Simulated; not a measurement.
**PI3 (P6_3) as a reference phase**

Wanted: PI3 (P6_3) at rest, in the settings of the defect cells.

Main program and level: unnamed code; plane-wave PAW DFT, PBEsol; relaxation of a reference phase for chemical potentials; PAW set soft_1.

## (1) Set-up

The structure is hexagonal, space group P6_3 (No. 173). Conventional cell: a = 7.275 Å, b = 7.275 Å, c = 7.639 Å, α = 90.00°, β = 90.00°, γ = 120.00°. Nearest to P lie 3 I at 2.47 Å. Nearest to I lie 1 P at 2.47 Å. Farther neighbours and most contacts between anions are not listed.

## (2) Reference phase

Lattice and positions are set free, within the symmetry that the program keeps.

Contents of pbesol/input.yaml:

```yaml
crystal:
  lattice:
    - [7.2746043, 0.0, 0.0]
    - [-3.6373021, 6.2999921, 0.0]
    - [0.0, 0.0, 7.6392015]
  atoms:
    - { symbol: P, position: [0.66666667, 0.33333333, 0.63847451] }
    - { symbol: P, position: [0.33333333, 0.66666667, 0.13847451] }
    - { symbol: I, position: [0.34557891, 0.30700692, 0.50250916] }
    - { symbol: I, position: [0.65442109, 0.69299308, 0.00250916] }
    - { symbol: I, position: [0.30700692, 0.96142801, 0.00250916] }
    - { symbol: I, position: [0.96142801, 0.65442109, 0.50250916] }
    - { symbol: I, position: [0.69299308, 0.03857199, 0.50250916] }
    - { symbol: I, position: [0.03857199, 0.34557891, 0.00250916] }
basis:
  ecutwfc: 420
  xc_grid: 2
hamiltonian:
  xc: pbesol
  pseudopotentials: { kind: paw, paw: { folder: soft_1 }, xc_functional: pbe }
kpoints:
  mp_grid: { grid: [4, 4, 4] }
scf:
  occupations: { method: fermi_dirac, width: 0.01 }
  max_iter: 150
output:
  forces: true
  stress: true
relax:
  f_tol: 0.01
  max_steps: 60
  cell: {}
checkpoint:
  write: "../pbesol.run"
  compress: false
  write_wavefunctions: false
  write_every: 100000
```

Command:

```
$ dft run input.yaml --threads 4 --pin off --max-ram 7536MiB --backend cpu --events-out ev --progress --plain --runs-dir out
```

Numbers of over 12 decimals in the logs are rounded to 6 here.

What it wrote:

```text
[... repeated set-up lines and file paths are left out, and long positions are rounded to six places ...]
Engine: dft, x86_64-unknown-linux-gnu
Pseudopotentials: kind: paw
Pseudopotential: P, paw, valence charge 5, recommended cutoff 420 eV (normal), soft_1/P.paw
Pseudopotential: I, paw, valence charge 17, recommended cutoff 420 eV (normal), soft_1/I.paw
Functional definition: PBEsol
  exchange = pbesol_x
  correlation = pbesol_c
Crystal: 8 atoms, lattice volume = 350.104 Å³
Basis set: ecut = 420 eV, 6841 PW (Γ), exchange–correlation on 100×100×108 points (8 copies of the dense FFT grid, shifted against one another)
Bands: 68, of which v1, the nominal top of the filled ones, is band 56 counted from 1 (55 counted from 0)
Symmetry: 6 space group operations
Space group: P63 (ITA 173), of the structure as read, at distance tolerance 7.0e-5 Å
k-points: 12 of 64 (time reversal used)
Non-local potential: P, projectors of the file, l = 0: 2, l = 1: 2, l = 2: 1
Non-local potential: I, projectors of the file, l = 0: 2, l = 1: 2, l = 2: 2, l = 3: 1
PAW form: soft (Blöchl's): semilocal exchange-correlation on the pseudo side does not see the compensation charge
PAW frozen core: P, regenerated for the run's functional, and the local potential with it (the file was generated under x = pbe(κ = 0.804, μ = 0.219515), c = pbe(β = 0.066725))
PAW frozen core: I, regenerated for the run's functional, and the local potential with it (the file was generated under x = pbe(κ = 0.804, μ = 0.219515), c = pbe(β = 0.066725))
PAW one-centre angular grid: P, 110 points (default); XC on 64 Gauss nodes
PAW one-centre angular grid: I, 590 points (default); XC on 64 Gauss nodes
Initial density: superposition of atomic densities (chi_scale 0.1, normalization cell, long waves kept (reshape's long-wave potential 0.03 eV rms))
Initial wavefunctions: pseudopotential atomic-orbital guess
Functional: x = pbesol(κ = 0.804, μ = 0.123457), c = pbesol(β = 0.046)
SCF iter   1: F=—  HF=-46074.814283 eV  |F-HF|=—  |Δ(HF+E_count)|=         —  Δρ=2.00e-2  dr2=1.44e0  ethr=3.10e-3  ⟨swp⟩=9.8  Hψ=3890  notcnv=0  defer=7
preconditioner: auto → Resta (q_TF=auto, 2.256 Å⁻¹)  ε∞=3.3  [insulator: Δε(μ)=2.232 eV  Ē_g=9.405 eV  σ=0.010 eV  W_gap=1.00  n_scr=70 (ndim 8)  ℏωp=14.3 eV  f_vac=0.120  D(μ)=0.00/eV (n_scr^D=0)  ε∞_Penn≈3.3]
SCF iter   2: F=—  HF=-46074.509623 eV  |F-HF|=—  |Δ(HF+E_count)|=   3.05e-1  Δρ=9.77e-3  dr2=2.78e-1  ethr=1.28e-3  ⟨swp⟩=3.0  Hψ=1091  notcnv=0  defer=72
SCF iter   3: F=—  HF=-46074.451449 eV  |F-HF|=—  |Δ(HF+E_count)|=   5.82e-2  Δρ=1.90e-3  dr2=1.40e-2  ethr=2.48e-4  ⟨swp⟩=3.0  Hψ=1127  notcnv=0  defer=72
SCF iter   4: F=—  HF=-46074.451754 eV  |F-HF|=—  |Δ(HF+E_count)|=   3.05e-4  Δρ=5.44e-4  dr2=1.26e-3  ethr=1.25e-5  ⟨swp⟩=3.0  Hψ=1174  notcnv=0  defer=72
SCF iter   5: F=—  HF=-46074.452639 eV  |F-HF|=—  |Δ(HF+E_count)|=   8.85e-4  Δρ=1.28e-4  dr2=9.03e-5  ethr=1.12e-6  ⟨swp⟩=2.0  Hψ=1128  notcnv=0  defer=72
SCF iter   6: F=—  HF=-46074.452755 eV  |F-HF|=—  |Δ(HF+E_count)|=   1.16e-4  Δρ=3.21e-5  dr2=5.99e-6  ethr=8.06e-8  ⟨swp⟩=2.0  Hψ=1055  notcnv=0  defer=72
SCF iter   7: F=—  HF=-46074.452764 eV  |F-HF|=—  |Δ(HF+E_count)|=   9.35e-6  Δρ=7.75e-6  dr2=3.90e-7  ethr=5.35e-9  ⟨swp⟩=2.0  Hψ=1050  notcnv=0  defer=72
SCF iter   8: F=-46074.452765 eV  HF=-46074.452765 eV  |F-HF|=8.20e-8  |Δ(HF+E_count)|=   8.04e-7  Δρ=2.18e-6  dr2=3.51e-8  ethr=8.93e-11  ⟨swp⟩=5.9  Hψ=2779  notcnv=0
SCF 1 converged in 8 iterations: F = -46074.452765 eV  dr2 = 3.51e-8
  greatest PAW one-centre occupation: 0.999 electrons in one spin orbital (limit 2), on the I atom at site 6 (counted from 0), in its partial waves of l = 2
relax step   1: F+E_penalty+E_count = -46074.45276494 eV  Δ(F+E_penalty+E_count) = +0.000e0 eV  max|allowed force component| = 1.005e-1 eV/Å  Δτ_max = 0.0000 Å  P = -0.526 GPa  Ω = 350.104 Å³  (8 SCF iters, dr2 threshold 1.00e-7 eV, accepted)
[... the SCF cycles and remarks between the steps are left out from here to the last step ...]
relax step   2: F+E_penalty+E_count = -46074.53452220 eV  Δ(F+E_penalty+E_count) = -8.176e-2 eV  max|allowed force component| = 6.384e-2 eV/Å  Δτ_max = 0.0484 Å  P = -0.248 GPa  Ω = 324.725 Å³  energy of the carried Pulay correction = +2.233e-3 eV  (6 SCF iters, dr2 threshold 8.00e-7 eV, accepted)
relax step   3: F+E_penalty+E_count = -46074.52830805 eV  Δ(F+E_penalty+E_count) = +6.214e-3 eV  max|allowed force component| = 8.703e-2 eV/Å  Δτ_max = 0.1129 Å  P = +0.738 GPa  Ω = 283.871 Å³  energy of the carried Pulay correction = +6.205e-3 eV  (7 SCF iters, dr2 threshold 5.21e-7 eV, rejected (line search))
relax step   4: F+E_penalty+E_count = -46074.56908409 eV  Δ(F+E_penalty+E_count) = -3.456e-2 eV  max|allowed force component| = 2.094e-2 eV/Å  Δτ_max = 0.0438 Å  P = -0.212 GPa  Ω = 309.924 Å³  energy of the carried Pulay correction = +3.615e-3 eV  (10 SCF iters, accepted)
relax step   5: F+E_penalty+E_count = -46074.58008760 eV  Δ(F+E_penalty+E_count) = -1.100e-2 eV  max|allowed force component| = 3.152e-2 eV/Å  Δτ_max = 0.0392 Å  P = +0.163 GPa  Ω = 296.449 Å³  energy of the carried Pulay correction = +4.929e-3 eV  (6 SCF iters, dr2 threshold 2.37e-7 eV, accepted)
relax step   6: F+E_penalty+E_count = -46074.58066361 eV  Δ(F+E_penalty+E_count) = -5.760e-4 eV  max|allowed force component| = 3.516e-2 eV/Å  Δτ_max = 0.0132 Å  P = -0.078 GPa  Ω = 297.982 Å³  energy of the carried Pulay correction = +4.777e-3 eV  (6 SCF iters, dr2 threshold 1.08e-7 eV, accepted)
relax step   7: F+E_penalty+E_count = -46074.58114393 eV  Δ(F+E_penalty+E_count) = -4.803e-4 eV  max|allowed force component| = 3.578e-3 eV/Å  Δτ_max = 0.0058 Å  P = +0.007 GPa  Ω = 298.540 Å³  energy of the carried Pulay correction = +4.721e-3 eV  (5 SCF iters, dr2 threshold 7.73e-8 eV, accepted)
Basis set: ecut = 420 eV, 5825 PW (Γ), exchange–correlation on 96×96×96 points (8 copies of the dense FFT grid, shifted against one another)
Initial wavefunctions: pseudopotential atomic-orbital guess (no wavefunctions were taken with the density)
iter 1 solved again at ethr=3.26e-6 eV; its pass at ethr=3.10e-3 eV (dr2=3.65e-3 eV) is discarded
SCF iter   1: F=—  HF=-46074.576669 eV  |F-HF|=—  |Δ(HF+E_count)|=         —  Δρ=1.32e-4  dr2=1.34e-5  ethr=3.26e-6  ⟨swp⟩=6.3  Hψ=6262  notcnv=0
eigensolver tolerance schedule: the retry pair's looser diagonalisation over-reported the residual by 271.38 of it (diagonalisation noise at 0.40 of the residual, at the tolerance the schedule requests for it); [...]
SCF iter   2: F=—  HF=-46074.576688 eV  |F-HF|=—  |Δ(HF+E_count)|=   1.87e-5  Δρ=6.14e-5  dr2=2.26e-6  ethr=1.20e-8  ⟨swp⟩=3.0  Hψ=1572  notcnv=0
SCF iter   3: F=—  HF=-46074.576772 eV  |F-HF|=—  |Δ(HF+E_count)|=   8.39e-5  Δρ=1.89e-5  dr2=2.26e-7  ethr=2.02e-9  ⟨swp⟩=2.9  Hψ=1482  notcnv=0
SCF iter   4: F=—  HF=-46074.576772 eV  |F-HF|=—  |Δ(HF+E_count)|=   4.41e-7  Δρ=3.21e-6  dr2=7.30e-9  ethr=2.02e-10  ⟨swp⟩=2.1  Hψ=1136  notcnv=0
SCF iter   5: F=—  HF=-46074.576772 eV  |F-HF|=—  |Δ(HF+E_count)|=   1.75e-8  Δρ=6.58e-7  dr2=5.54e-10  ethr=6.52e-12  ⟨swp⟩=2.1  Hψ=1488  notcnv=0
SCF iter   6: F=—  HF=-46074.576772 eV  |F-HF|=—  |Δ(HF+E_count)|=  6.77e-10  Δρ=1.25e-7  dr2=8.83e-11  ethr=1.00e-12  ⟨swp⟩=6.0  Hψ=3303  notcnv=0
SCF iter   7: F=-46074.576772 eV  HF=-46074.576772 eV  |F-HF|=1.46e-11  |Δ(HF+E_count)|=  1.46e-11  Δρ=4.00e-8  dr2=9.32e-12  ethr=1.00e-12  ⟨swp⟩=5.0  Hψ=2676  notcnv=0
SCF 8 converged in 7 iterations: F = -46074.576772 eV  dr2 = 9.32e-12
relax step   8: F+E_penalty+E_count = -46074.57677227 eV  Δ(F+E_penalty+E_count) = +4.372e-3 eV  max|allowed force component| = 3.917e-3 eV/Å  Δτ_max = 0.0000 Å  P = +0.005 GPa  Ω = 298.540 Å³  stress off target by 5.50e-3 GPa  SCF on the basis re-selected at this cell (its energy is not comparable with the rows above)  (7 SCF iters)
basis re-selected at this cell: Δ(F+E_penalty+E_count) = +4.372e-3 eV, ΔP = -0.003 GPa vs the last step (what re-selecting the basis moved, of the pressure what is left beyond the Pulay correction that the steps carried, after the strain that the cell walked [...]
SCF converged after 7 iterations
Free energy (F): -46074.576772 eV
Harris-Foulkes:  -46074.576772 eV  (|F-HF|=1.46e-11)
Internal energy: -46074.576772 eV  (E = F + TS)
E sigma→0 (E₀):  -46074.576772 eV
Fermi energy:    5.593278 eV
--- Per-component energies (eV) ---
  E_band       = -2373.275638
  E_kinetic    = 1086.312786
  E_local      = -13523.866949  (includes V_loc(G=0)·N_el)
  E_nonlocal   = 766.026807
  E_hartree    = 6028.329150
  E_xc         = -783.504242
  E_vxc        = -782.098985  (∫ρ·V_xc dr)
  E_paw        = -29301.884387  (= ΣΔE_a)
  E_vpaw       = -1976.292778  (= ΣTr[D̂ρ^β])
  E_aug_tail   = -0.014754  (compensation charges beyond the density's cutoff)
  E_ewald      = -10348.540190
  E_core_change = 2.565007  (= ΣΔE_core)
  E_smearing   = -0.000000  (= −TS)
  E_closure    = -0.000000  (closes the sum)
  Σ components = -46074.576772   (vs F -46074.576772, Δ=0.00e0)
--- Forces (eV/Å), atoms counted from 1 ---
  atom   1  P     -0.00000000     0.00000000     0.00391686
  atom   2  P      0.00000000     0.00000000     0.00391686
  atom   3  I     -0.00134782     0.00014525    -0.00130570
  atom   4  I      0.00134782    -0.00014525    -0.00130570
  atom   5  I     -0.00054812     0.00123987    -0.00130570
  atom   6  I      0.00079970     0.00109462    -0.00130570
  atom   7  I      0.00054812    -0.00123987    -0.00130570
  atom   8  I     -0.00079970    -0.00109462    -0.00130570
  max |Σ_I F_I| component: 5.13e-7 eV/Å
--- Stress (GPa, compression-positive) ---
        0.004042      -0.000000      -0.000000
        0.000000       0.004042      -0.000000
       -0.000000      -0.000000       0.005505
  P = ⅓ Tr σ = 0.0045 GPa (0.045 kbar)
--- Relaxed structure (7 steps of the walk, 6 accepted, 1 SCFs on fresh bases) ---
  F+E_penalty+E_count = -46074.57677227 eV   max|allowed force component| = 3.917e-3 eV/Å   (the final SCF, on the basis selected at the relaxed cell)
  cell:  # Å, volume = 298.5396 Å³
    - [6.968784, -2.765393898019291e-8, -6.055264003359295e-17]
    - [-3.484392, 6.035144, 2.4719076472211816e-17]
    - [-6.358748883879349e-17, -6.738564250489474e-18, 7.098349]
  atoms:
    - { symbol: P, position: [0.666667, 0.333333, 0.649619] }
    - { symbol: P, position: [0.333333, 0.666667, 0.149619] }
    - { symbol: I, position: [0.335927, 0.315227, 0.498794] }
    - { symbol: I, position: [0.664073, 0.684773, -0.001206] }
    - { symbol: I, position: [0.315227, 0.979300, -0.001206] }
    - { symbol: I, position: [0.979300, 0.664073, 0.498794] }
    - { symbol: I, position: [0.684773, 0.020700, 0.498794] }
    - { symbol: I, position: [0.020700, 0.335927, -0.001206] }
```

Elapsed: 55 s, on 4 threads of AMD EPYC 7R43, shared host; peak memory 0.85 GiB; 3.4 min of CPU time.

Step by step:

```
step  energy less that of the first step (eV)  largest force component (eV/Å)  pressure (GPa)  volume (Å³)
   1                                   0.0000                          0.1005           -0.53       350.10
   2                                  -0.0818                          0.0638           -0.25       324.72
   3                                  -0.0755                          0.0870            0.74       283.87
   4                                  -0.1163                          0.0209           -0.21       309.92
   5                                  -0.1273                          0.0315            0.16       296.45
   6                                  -0.1279                          0.0352           -0.08       297.98
   7                                  -0.1284                          0.0036            0.01       298.54
  8*                                  -0.1240                          0.0039            0.00       298.54
```

Relaxation steps marked * repeat the geometry before them on a plane-wave basis chosen anew for their cell, so energy and pressure can jump there. Relaxation step 3 was tried and not accepted.

Forces are held to the 6 operations that the run works with; a distortion that breaks them can't arise in this run.

```
conventional cell, symmetrised  before  after   change
                         a (Å)   7.275  6.969   -4.2 %
                         b (Å)   7.275  6.969   -4.2 %
                         c (Å)   7.639  7.098   -7.1 %
              volume (Å³/atom)   43.76  37.32  -14.7 %
```

The atoms that moved most (Å, as changes of fractional coordinates times the final cell):

```
atom      dx      dy      dz  length
  I6   0.091   0.058  -0.026   0.111
  I7   0.005  -0.108  -0.026   0.111
  I4   0.096  -0.050  -0.026   0.111
  I3  -0.096   0.050  -0.026   0.111
  I8  -0.091  -0.058  -0.026   0.111
  I5  -0.005   0.108  -0.026   0.111
  P1   0.000   0.000   0.079   0.079
  P2   0.000   0.000   0.079   0.079
```

The relaxed structure:

```xyz
8
Lattice="6.9688 0.0000 0.0000 -3.4844 6.0351 0.0000 0.0000 0.0000 7.0983" Properties=species:S:1:pos:R:3 pbc="T T T"
P     3.4844    2.0117    4.6112
P     0.0000    4.0234    1.0621
I     1.2426    1.9024    3.5406
I     2.2418    4.1327   -0.0086
I    -1.2155    5.9102   -0.0086
I     4.5106    4.0078    3.5406
I     4.6999    0.1249    3.5406
I    -1.0262    2.0274   -0.0086
```

Numbers from this step:

```yaml
energy_per_atom_on_the_program_s_zero: -5759.3221 eV
```

The relaxation ends with a largest force component of 0.0039 eV/Å and a pressure of 0.00 GPa.

## (3) Results

| Property | Result |
| --- | --- |
| formation energy from P (black phosphorus) and I (solid I2 (Cmce)) | -0.024 eV/atom |
| volume per atom, start and end | 43.76 and 37.32 Å³ |
| cell vectors at the end, lengths | 6.969, 6.969, 7.098 Å |

In words: The cell shrank by 14.7 % in volume. First to last step the energy falls by 0.124 eV, across changes of basis; the largest move, 0.11 Å, is that of I6 and 5 other atoms alike. The energy per atom is on the program's own zero and has a meaning only in differences between runs alike.

[Logs are printed without paths, hosts, clocks, repeated set-up lines and the standing remarks that a program may print on its own settings, such as how far it seeks lower states.]

[Elemental Th, Pa, Ac and Ra were run at their measured lattice, without relaxation.]

[Hosts, paths, dates, database ids (printed as entryN), source tags and the programs' standing remarks are cut or masked in the printed files.]
